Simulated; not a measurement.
## SnP (Fm-3m): from the cell to its phonons

Aim: the vibrations of SnP (Fm-3m), their spectra, and whether the structure is stable.

Calculated with an electronic-structure code; DFT PBEsol, scalar-relativistic, plane waves, PAW; PAW set soft_1.

Report form: the programs' logs are mostly left out.

## 1. Starting point

It takes space group Fm-3m (No. 225, cubic). Conventional cell: a = 5.559 Å, b = 5.559 Å, c = 5.559 Å, α = 90.00°, β = 90.00°, γ = 90.00°. Nearest to Sn lie 6 P at 2.78 Å. Nearest to P lie 6 Sn at 2.78 Å. Farther neighbours are not listed.

## 2. Bringing the structure to rest

Harmonic phonons are second derivatives at a point where the forces vanish, and they are wanted at zero stress, so atoms and cell are relaxed first.

Contents of input.yaml:

```yaml
crystal:
  lattice:
    - [0.0, 2.7793363473, 2.7793363473]
    - [2.7793363473, 0.0, 2.7793363473]
    - [2.7793363473, 2.7793363473, 0.0]
  atoms:
    - { symbol: Sn, position: [0.5, 0.5, 0.5] }
    - { symbol: P, position: [0.0, 0.0, 0.0] }
kpoints:
  mp_grid: { grid: [14, 14, 14] }
hamiltonian:
  xc: pbesol
  pseudopotentials: { kind: paw, paw: { folder: soft_1 }, xc_functional: pbe }
scf:
  occupations: { method: gaussian, width: 0.1 }
output:
  forces: true
  stress: true
  eigenvalues: true
  write_density: true
  write_potential: true
  elf: true
  volumetric_format: npy
relax:
  adjacent_minimum: "off"
  f_tol: 0.005
  max_steps: 80
  cell: { stress_tol: 0.05 }
```

Command:

```bash
> dft run input.yaml --threads 4 --pin off --max-ram 10240MiB --backend cpu --events-out ev --progress --plain --runs-dir out
```

Run time: 6 s. Hardware: 4 threads of Arm Neoverse V1, shared host; peak memory 0.37 GiB.

Relaxation path:

```csv
step,energy less that of the first step (eV),largest force component (eV/Å),pressure (GPa),volume (Å³)
1,0.0000,0.0000,-1.97,42.94
2,-0.0013,0.0000,1.93,40.99
3,-0.0066,0.0000,-0.08,41.93
4,-0.0066,0.0000,0.00,41.89
5*,-0.0066,0.0000,0.00,41.89
```

Relaxation steps marked * repeat the geometry before them on a plane-wave basis chosen anew for their cell, so energy and pressure can jump there.

The run keeps the 48 symmetry operations that it works with, so distortions that break them were not tested.

```csv
"conventional cell, symmetrised",before,after,change
a (Å),5.559,5.513,-0.8 %
b (Å),5.559,5.513,-0.8 %
c (Å),5.559,5.513,-0.8 %
volume (Å³/atom),21.47,20.95,-2.4 %
```

The relaxed structure:

```
Sn P
1.0
     0.00000    2.75661    2.75661
     2.75661    0.00000    2.75661
     2.75661    2.75661    0.00000
Sn P
1 1
Cartesian
  2.7566 2.7566 2.7566
  0.0000 0.0000 0.0000
```

This step gave:

- pressure: -0.004430 GPa
- volume per atom: 20.95 Å³
- gap on the k-mesh: 0 eV

Electrostatic potential energy in the ac plane of the conventional cell at fractional y = 0.000, with atoms of Sn and P within 0.2 Å of it. With pseudopotentials it is smooth inside the atoms' cores, unlike the true potential.

Ten even steps from '0' (-39 eV) to '9' (15 eV), each cell a mean:
```
016884598468730
358986444589863
889998767899988
889999888999988
568998767899875
645887311588745
964885000378649
954886100388648
446898534789854
678999888899987
889999888899998
678998645789987
137885465478851
005874799468720
```
Columns run along a (5.5 Å; values clipped at the 3rd and 97th percentile), rows up along c (5.5 Å), edges of the conventional cell, whose origin can differ from the input's. Atoms in or near the plane, at fractional coordinates: Sn at (0.50, 0.00), Sn at (0.00, 0.50), P at (0.00, 0.00), P at (0.50, 0.50).

Valence density in the ac plane of the conventional cell at fractional y = 0.000, with atoms of Sn and P within 0.2 Å of it. It is the smooth field of the valence electrons, not physical close to the nuclei.

Ten steps, logarithmic in the rise over the least value, from '_' (0 e/Å³) to '@' (11 e/Å³), each cell a mean:
```
::----::::++%%@@@@**--::------
----::....--++##**==::..::----
--::..____..::--::..____..::::
::..______..::::::..______..::
==--..__..::------::..__..::==
%%**--..::----------::..::++##
@@%%++::::----..::----::--##@@
@@%%==::::----::------::--**@@
##++::....::--------::..::==**
--::..____..::--::::______::::
::::..____..::::::..______..::
----..____..--====::..__..::--
------::::--**%%##++::..::----
..----::::++%%@@@@##--::----::
```
Columns run along a (5.5 Å), rows up along c (5.5 Å), edges of the conventional cell, whose origin can differ from the input's. Atoms in or near the plane, at fractional coordinates: Sn at (0.50, 0.00), Sn at (0.00, 0.50), P at (0.00, 0.00), P at (0.50, 0.50).

ELF in the ac plane of the conventional cell at fractional y = 0.000, with atoms of Sn and P within 0.2 Å of it. It is the smooth field of the valence electrons, not physical close to the nuclei.

Values, 14 rows by 15 columns, each cell a mean:
```
0.15 0.53 0.80 0.65 0.38 0.26 0.10 0.02 0.04 0.20 0.32 0.53 0.77 0.70 0.26
0.71 0.77 0.72 0.49 0.32 0.29 0.24 0.18 0.21 0.28 0.30 0.40 0.63 0.76 0.73
0.76 0.68 0.48 0.25 0.20 0.28 0.33 0.34 0.34 0.31 0.23 0.20 0.37 0.60 0.74
0.47 0.42 0.29 0.16 0.17 0.35 0.53 0.60 0.58 0.45 0.25 0.14 0.22 0.38 0.46
0.29 0.30 0.28 0.25 0.36 0.60 0.76 0.81 0.79 0.69 0.47 0.27 0.27 0.30 0.30
0.09 0.18 0.29 0.36 0.59 0.77 0.69 0.48 0.57 0.76 0.69 0.45 0.31 0.25 0.12
0.01 0.08 0.26 0.40 0.69 0.80 0.40 0.04 0.17 0.69 0.79 0.52 0.32 0.16 0.02
0.02 0.11 0.28 0.39 0.67 0.79 0.49 0.15 0.29 0.74 0.76 0.50 0.32 0.18 0.04
0.18 0.25 0.29 0.33 0.51 0.72 0.76 0.70 0.75 0.77 0.62 0.38 0.30 0.27 0.20
0.34 0.33 0.28 0.20 0.26 0.49 0.68 0.76 0.73 0.59 0.35 0.20 0.23 0.31 0.34
0.60 0.53 0.35 0.17 0.16 0.30 0.43 0.47 0.45 0.36 0.21 0.14 0.25 0.45 0.58
0.81 0.75 0.59 0.35 0.25 0.29 0.30 0.29 0.29 0.29 0.26 0.27 0.48 0.70 0.80
0.48 0.68 0.76 0.58 0.36 0.29 0.18 0.09 0.12 0.25 0.31 0.46 0.71 0.77 0.57
0.05 0.43 0.81 0.68 0.39 0.26 0.07 0.00 0.02 0.17 0.32 0.54 0.79 0.68 0.14
```
Columns run along a (5.5 Å), rows up along c (5.5 Å), edges of the conventional cell, whose origin can differ from the input's. Atoms in or near the plane, at fractional coordinates: Sn at (0.50, 0.00), Sn at (0.00, 0.50), P at (0.00, 0.00), P at (0.50, 0.50).

In this step the volume went from 21.47 to 20.95 Å³/atom.

## 3. Tight relaxation

Phonons need a cell at rest on their own settings, so the relaxation is repeated with tight tolerances on forces and stress on the k mesh and occupations of the first response run.

Contents of input.yaml:

```yaml
crystal:
  lattice:
    - [0.0, 2.7566101466, 2.7566101466]
    - [2.7566101466, 0.0, 2.7566101466]
    - [2.7566101466, 2.7566101466, 0.0]
  atoms:
    - { symbol: Sn, position: [0.5, 0.5, 0.5] }
    - { symbol: P, position: [0.0, 0.0, 0.0] }
kpoints:
  mp_grid: { grid: [16, 16, 16] }
hamiltonian:
  xc: pbesol
  pseudopotentials: { kind: paw, paw: { folder: soft_1 }, xc_functional: pbe }
scf:
  occupations: { method: methfessel_paxton, width: 0.2 }
output:
  forces: true
  stress: true
  eigenvalues: true
relax:
  adjacent_minimum: "off"
  f_tol: 0.001
  max_steps: 60
  cell: { stress_tol: 0.01 }
```

The job ended after 3.3 s (4 threads; peak memory 0.39 GiB).

Little changed from the start: no atom moved by 0.005 Å and no cell edge by 0.1 %.

This step gave:

```
pressure : -0.002309 GPa
```

The forces vanish by symmetry and the pressure is -0.002 GPa, within the tolerances set. The cell now holds 20.95 Å³/atom.

## 4. Zone-centre response

The zone centre comes first: it holds the modes that light can see, as far as symmetry allows. No field response is asked, since the mesh shows no gap.

input.yaml, as its differences from that of step 3:

```diff
@@ -16,9 +16,4 @@
 output:
-  forces: true
-  stress: true
   eigenvalues: true
-relax:
-  adjacent_minimum: "off"
-  f_tol: 0.001
-  max_steps: 60
-  cell: { stress_tol: 0.01 }
+phonons:
+  method: dfpt
```

Run time: 15 s. Hardware: 4 threads; peak memory 0.82 GiB; 56 s of CPU time.

This step gave:

| Quantity | Value |
| --- | --- |
| sum-rule residual before enforcement | 7.22e-5 eV/Å² |
| point group | m-3m |
| highest optical mode at the zone centre (no LO-TO term) | 141.0 cm⁻¹ |
| lowest optical zone-centre mode | 141.0 cm⁻¹ |

Patterns of degenerate modes are one choice out of their space. The modes at Γ (shares of kinetic energy by element, %):

```csv
mode,frequency (cm⁻¹),symmetry,Sn %,P %
1,0.0,acoustic,79,21
2,0.0,acoustic,79,21
3,0.0,acoustic,79,21
4,141.0,T1u,21,79
5,141.0,T1u,21,79
6,141.0,T1u,21,79
```

Displacements in mode 6 (141.0 cm⁻¹), the largest set to 1:
```
Sn1  0.00  0.00 -0.26
P2   0.00  0.00  1.00
```

Before it was imposed, the acoustic sum rule was missed by 7.2e-5 eV/Å². Small misses are needed for a sound result but don't prove that mesh and cutoff are converged. The lowest optical mode is real, 141 cm⁻¹.

## 5. Response at finite wavevector

Stability and thermal properties need the whole zone. Linear response on a 4×4×4 q mesh gives force constants as far as a supercell of that size would.

input.yaml, as its differences from that of step 4:

```diff
@@ -19 +19,8 @@
   method: dfpt
+  qmesh: [4, 4, 4]
+  temperatures: { t_max: 1000, t_step: 50 }
+  qpath:
+    path:
+      - [[0.0, 0.0, 0.0], [0.5, 0.0, 0.5], [0.625, 0.25, 0.625]]
+      - [[0.375, 0.375, 0.75], [0.0, 0.0, 0.0], [0.5, 0.5, 0.5], [0.5, 0.25, 0.75], [0.5, 0.0, 0.5]]
+    npoints: 10
```

Elapsed: 8.9 min, on 4 threads; peak memory 5.2 GiB; 35 min of CPU time.

Numbers from this step:

* sum-rule residual before enforcement: 6.77e-5 eV/Å²
* lowest frequency on the path: 0 cm⁻¹
* highest frequency on the path or at a solved wavevector: 254.5 cm⁻¹
* mean frequency: 154.5 cm⁻¹
* Debye temperature (second moment): 310 K
* logarithmic mean frequency: 140 cm⁻¹
* lowest mode on the q mesh (acoustic modes at Γ apart): 53.45 cm⁻¹
* zero-point energy per atom: 28.72 meV
* heat capacity at 300 K: 23.67 J/(mol atoms K)
* vibrational entropy at 300 K: 35.53 J/(mol atoms K)

Frequencies (cm⁻¹) solved at each irreducible wavevector; negative means imaginary. Frequencies by wavevector, by row:

```csv
q in reciprocal lattice units,star,mode 1,mode 2,mode 3,mode 4,mode 5,mode 6
0 0 0,1,0,0,0,141,141,141
0 0 0.25,8,76.9,76.9,113,174.3,181.9,181.9
0 0 -0.5,4,111.3,111.3,164.2,223.2,223.2,238
0 0.25 0.25,6,53.5,53.5,122.4,161.9,161.9,245.3
0 0.25 -0.5,24,87.8,94.2,122.1,213.4,215.4,231.6
0 0.25 -0.25,12,73.3,107.2,142.1,206.3,231.8,237.5
0 -0.5 -0.5,3,61.5,61.5,87.7,189.4,189.4,252.8
0.25 -0.5 -0.25,6,80.2,80.2,117.1,215.1,222.9,222.9
```

Interpolated from a 4×4×4 q mesh. Phonon branches along the path, in cm⁻¹:

```csv
point,branch 1,branch 2,branch 3,branch 4,branch 5,branch 6
Γ,0,0,0,141,141,141
halfway,53,53,122,162,162,245
X,62,62,88,189,189,253
halfway,70,77,85,197,198,242
U,80,88,109,216,217,226
jump to K,80,88,109,216,217,226
halfway,66,95,128,173,215,215
Γ,0,0,0,141,141,141
halfway,77,77,113,174,182,182
L,111,111,164,223,223,238
halfway,96,101,139,222,226,234
W,80,80,117,215,223,223
halfway,72,84,90,202,205,236
X,62,62,88,189,189,253
```

Tetrahedra on a 20×20×20 mesh, mean over bins of 2 cm-1. Interpolated from a 4×4×4 q mesh. Table of phonon density of states by wavenumber; read off at these points:

```csv
wavenumber (cm⁻¹),phonon density of states (1/cm⁻¹/cell)
5.0,2.0e-5
10.0,8.0e-5
15.0,2.2e-4
20.0,5.5e-4
25.0,8.5e-4
30.0,0.00135
35.0,0.00191
40.0,0.00261
45.0,0.0037
50.0,0.00528
55.0,0.0088
60.0,0.0172
65.0,0.0257
70.0,0.0307
75.0,0.0402
80.0,0.0546
81.0,0.0549
85.0,0.0475
90.0,0.0439
95.0,0.0418
100.0,0.0426
105.0,0.0457
110.0,0.0259
115.0,0.0143
120.0,0.0191
125.0,0.0269
130.0,0.0232
135.0,0.0274
140.0,0.0264
145.0,0.0183
150.0,0.0141
155.0,0.0115
160.0,0.00949
165.0,0.00716
170.0,0.00809
175.0,0.00925
180.0,0.0107
185.0,0.0133
190.0,0.0213
195.0,0.0261
200.0,0.0294
205.0,0.0334
210.0,0.0406
215.0,0.0563
220.0,0.0903
221.0,0.0914
225.0,0.0667
230.0,0.0567
235.0,0.0667
240.0,0.0182
245.0,0.0102
250.0,0.00717
255.0,6.0e-5
```

Phonopy on the run's constants, 17x17x17 mesh, Gaussian sigma 2.0 cm-1. Interpolated from a 4×4×4 q mesh. The partial phonon density of states by wavenumber; read off at these points; values in 1/cm⁻¹/cell:

```csv
wavenumber (cm⁻¹),P,Sn
-10.0,0,0
0.0,2.0e-5,8.6e-5
10.0,0,5.6e-6
20.0,1.7e-4,6.6e-4
30.0,3.3e-4,0.00132
40.0,4.8e-4,0.00215
50.0,8.8e-4,0.00505
60.0,0.00171,0.0156
70.0,0.00248,0.0280
80.0,0.00331,0.0460
84.0,0.0034,0.0517
90.0,0.00209,0.0390
100.0,0.00123,0.0401
110.0,6.1e-4,0.0295
120.0,4.3e-4,0.0180
124.9,5.6e-4,0.0254
130.0,0.00114,0.0216
140.0,0.00535,0.0203
150.0,0.00640,0.0105
160.0,0.00587,0.00401
170.0,0.00945,0.00102
180.0,0.0103,0.00106
190.0,0.0215,0.00183
200.0,0.0270,0.00202
210.0,0.0359,0.00208
220.0,0.0775,0.00288
230.0,0.0569,0.00132
240.0,0.0251,3.6e-4
250.0,0.00678,1.8e-4
260.0,8.3e-6,0
270.0,0,0
```

Second derivatives of the energy by pair, one row for each kind of neighbour of each atom listed. Each entry sums the pair over the periodic images of the supercell that the q mesh stands for, and in a polar crystal it holds the long-range dipole part too. Force constants by pair, by row:

```csv
atom,neighbour,distance (Å),third of the trace (eV/Å²),along the pair's line (eV/Å²)
Sn1,itself,0,5.095,–
Sn1,P,2.757,-0.3807,-1.097
Sn1,Sn,3.898,-0.1008,-0.6484
Sn1,P,4.775,0.0093,0.0026
Sn1,Sn,5.513,-0.3809,-0.9566
Sn1,P,6.164,0.0306,0.0645
Sn1,Sn,6.752,0.002,-0.0023
P2,itself,0,5.002,–
P2,Sn,2.757,-0.3807,-1.097
P2,P,3.898,-0.2067,-0.359
P2,Sn,4.775,0.0093,0.0026
P2,P,5.513,-0.1781,-0.4831
P2,Sn,6.164,0.0306,0.0645
P2,P,6.752,-0.0085,-0.0095
```

Harmonic thermodynamic functions per atom, from the density of states. Interpolated from a 4×4×4 q mesh. Thermodynamic functions, by row:

```csv
T (K),F_vib (meV/atom),S (J/mol-atom/K),C_V (J/mol-atom/K)
0,28.72,0,0
50,28.14,3.889,8.027
100,23.92,12.44,16.64
200,3.41,26.18,22.24
300,-28.84,35.53,23.67
400,-69.4,42.42,24.21
500,-116.3,47.86,24.47
600,-168.3,52.33,24.61
700,-224.5,56.13,24.7
800,-284.4,59.44,24.76
900,-347.6,62.35,24.8
1000,-413.6,64.97,24.82
```

Harmonic mean-square displacement, third of the trace. Interpolated from a 4×4×4 q mesh. Mean square displacements, by row:

```csv
T (K),Sn1 U_eq (Å²),P2 U_eq (Å²)
0,0.00154,0.00284
100,0.00295,0.00366
300,0.00799,0.00799
600,0.01581,0.01534
```

Symmetry leaves 8 wavevectors to solve. The lowest mode among them, the acoustic zeros apart, lies at q = (0, 0.25, 0.25) and is real, 53.5 cm⁻¹.

## 6. Isotope substitution

An isotope changes the mass and not the force constants, so no new electronic calculation is needed; the shifts show which modes move this element.

The same force constants with the mass of Sn changed from 118.710 to 123.905 u (phonopy, no LO-TO term). Both lists are sorted by frequency; levels can cross, so a row need not hold one and the same mode. Modes under 3 cm⁻¹ are left out. Isotope shifts, by row:

```csv
q,rank,natural mass (cm⁻¹),changed mass (cm⁻¹)
0 0 0,4,141,140.4
0 0 0,5,141,140.4
0 0 0,6,141,140.4
0 0 0.25,1,76.89,75.4
0 0 0.25,2,76.89,75.4
0 0 0.25,3,113,110.9
0 0 0.25,4,174.3,173.9
0 0 0.25,5,181.9,181.5
0 0 0.25,6,181.9,181.5
0 0 -0.5,1,111.3,109
0 0 -0.5,2,111.3,109
0 0 -0.5,3,164.2,160.8
0 0 -0.5,4,223.2,223.2
0 0 -0.5,5,223.2,223.2
0 0 -0.5,6,238,238
0 0.25 0.25,1,53.45,52.42
0 0.25 0.25,2,53.45,52.42
0 0.25 0.25,3,122.4,119.8
0 0.25 0.25,4,161.9,161.6
0 0.25 0.25,5,161.9,161.6
0 0.25 0.25,6,245.3,245.3
```

A mode of this element alone would shift by -2.12 %. The highest zone-centre frequency without the field goes from 141.0 to 140.4 cm⁻¹ (-0.4 %). The product of the frequency ratios over all optical modes at Γ is 0.987; the product rule, (m/m′)^(3k/2) (M′/M)^(3/2) with k = 1 such atoms and M the mass of the cell, gives 0.987.

## 7. Outcome

| Item | Value |
| --- | --- |
| space group after relaxation (within 0.01 Å) | Fm-3m |
| volume per atom | 20.9 Å³ |
| electronic character | no gap on this mesh |
| highest optical mode at the zone centre (no LO-TO term) | 141 cm⁻¹ |
| lowest optical zone-centre mode | 141 cm⁻¹ |
| lowest mode on the q mesh (acoustic modes at Γ apart) | 53.5 cm⁻¹ |
| highest frequency on the path or at a solved wavevector | 254 cm⁻¹ |
| zero-point energy per atom | 28.7 meV |
| heat capacity at 300 K | 23.7 J/(mol atoms K) |
| vibrational entropy at 300 K | 35.5 J/(mol atoms K) |
| Debye temperature (second moment) | 310 K |
| imaginary modes on the 4×4×4 q mesh | none |

**Reading.** The structure is a minimum as far as tested: no mode is imaginary at the 8 irreducible wavevectors of the 4×4×4 mesh, and the softest away from the acoustic zeros lies at 53 cm⁻¹. The optical modes at Γ form one degenerate level at 141 cm⁻¹. The highest mode in this list at Γ, 141.0 cm⁻¹, is mostly motion of P (79 % of the kinetic energy). With no gap, or one that is small against the smearing, the frequencies hang on the k mesh and the smearing, most of all near Kohn anomalies. The phonon runs are without spin polarisation, although the cell has an odd electron count. Spin-orbit coupling is left out, which can matter for the heavy elements here. The PAW files were made for PBE and serve the other functionals too. These are harmonic frequencies at zero temperature: anharmonic shifts, linewidths and thermal expansion are left out.

[Logs are printed without paths, hosts, clocks, repeated set-up lines and the standing remarks that a program may print on its own settings, such as how far it seeks lower states.]

[Hosts, paths, dates, database ids (printed as entryN), source tags and the programs' standing remarks are cut or masked in the printed files.]
